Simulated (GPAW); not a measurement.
# Calculated records

```xyz
3
Lattice="4.244 0.000 0.000 -2.122 3.675 0.000 0.000 0.000 6.859" Properties=species:S:1:pos:R:3 pbc="T T T" subject="Energy-loss spectra of CdI2 at finite momentum" method="DFT, LDA, plane-wave PAW (GPAW data sets), scalar-relativistic, RPA, finite momentum transfer (and 3 further levels or steps)" program="GPAW 26.7.0" settings_of_one_run="response mesh 12×12×6, line width 0.1 eV, local field cutoff 80 eV, cutoff 400 eV, momentum 0.142 Å⁻¹, RPA kernel" cost="4 runs, 11 min in all on 1 thread of Arm Neoverse V2, shared host (the runs of this entry)" notes="Spin-orbit coupling is left out although heavy atoms are present. The window ends at 29 eV, and stronger loss can lie above it. Excitons are missing, and the LDA gap shifts the onset of loss." centre_of_weight_of_the_strongest_loss_peak_in_the_window="16.4 eV" centre_of_weight_of_the_strongest_loss_peak_in_the_window="17.9 eV"
I     2.122    1.225    5.150
I     0.000    2.450    1.709
Cd    0.000    0.000    0.000
```

[Machine, clock and banner lines and Python warnings are left out of the logs.]

[Logs are printed without paths, hosts, clocks, repeated set-up lines and the standing remarks that a program may print on its own settings, such as how far it seeks lower states.]

[Hosts, paths, dates, database ids (printed as entryN), source tags and the programs' standing remarks are cut or masked in the printed files.]
